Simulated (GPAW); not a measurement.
An input for GPAW 26.7.0 (GeSe (Pnma)):

```python
import json
import numpy as np
from gpaw.mpi import world
from ase import Atoms
from gpaw import GPAW, PW, FermiDirac

atoms = Atoms(['Ge', 'Ge', 'Ge', 'Ge', 'Se', 'Se', 'Se', 'Se'],
    cell=[[10.7900000000, 0.0000000000, 0.0000000000],
      [0.0000000000, 3.8200000000, 0.0000000000],
      [0.0000000000, 0.0000000000, 4.3800000000]],
    scaled_positions=[[0.1210000000, 0.7500000000, 0.8940000000],
      [0.6210000000, 0.7500000000, 0.6060000000],
      [0.3790000000, 0.2500000000, 0.3940000000],
      [0.8790000000, 0.2500000000, 0.1060000000],
      [0.8520000000, 0.7500000000, 0.4970000000],
      [0.3520000000, 0.7500000000, 0.0030000000],
      [0.6480000000, 0.2500000000, 0.9970000000],
      [0.1480000000, 0.2500000000, 0.5030000000]],
    pbc=(True, True, True))
calc = GPAW(mode=PW(450),
    xc='PBE',
    kpts={'size': (2, 6, 6), 'gamma': True},
    occupations=FermiDirac(0.001),
    nbands=-10,
    convergence={'density': 1e-6, 'bands': -3},
    maxiter=100,
    txt='gs.txt')
atoms.calc = calc
res = {'energy': atoms.get_potential_energy()}
kpts = calc.get_ibz_k_points()
res['kpts'] = kpts
res['eigenvalues'] = [calc.get_eigenvalues(kpt=k) for k in range(len(kpts))]
res['n_electrons'] = calc.get_number_of_electrons()
calc.write('gs.gpw')

if world.rank == 0:
    with open('result.json', 'w') as f:
        json.dump(res, f, default=lambda x: x.tolist())
```

The database entry behind the starting cell differs from later determinations by our own check (about 0.3 % short), so it need not match the best structure at ambient conditions.

```sh
mpirun -n 4 gpaw python run.py
```

**Question.** Estimate wall time and host memory on 4 MPI ranks of Arm Neoverse V1, shared host.

It took 29 s; on shared hardware allow 14 s to 58 s. Peak host memory was 0.84 GiB.

[Paths, hosts, dates, memory and timing lines, banners, echoed tables and standing remarks are left out of the program output.]

[Logs are printed without paths, hosts, clocks, repeated set-up lines and the standing remarks that a program may print on its own settings, such as how far it seeks lower states.]

[Runs of the session that timed out or met a known fault of the program may be left out.]

[Hosts, paths, dates, database ids (printed as entryN), source tags and the programs' standing remarks are cut or masked in the printed files.]
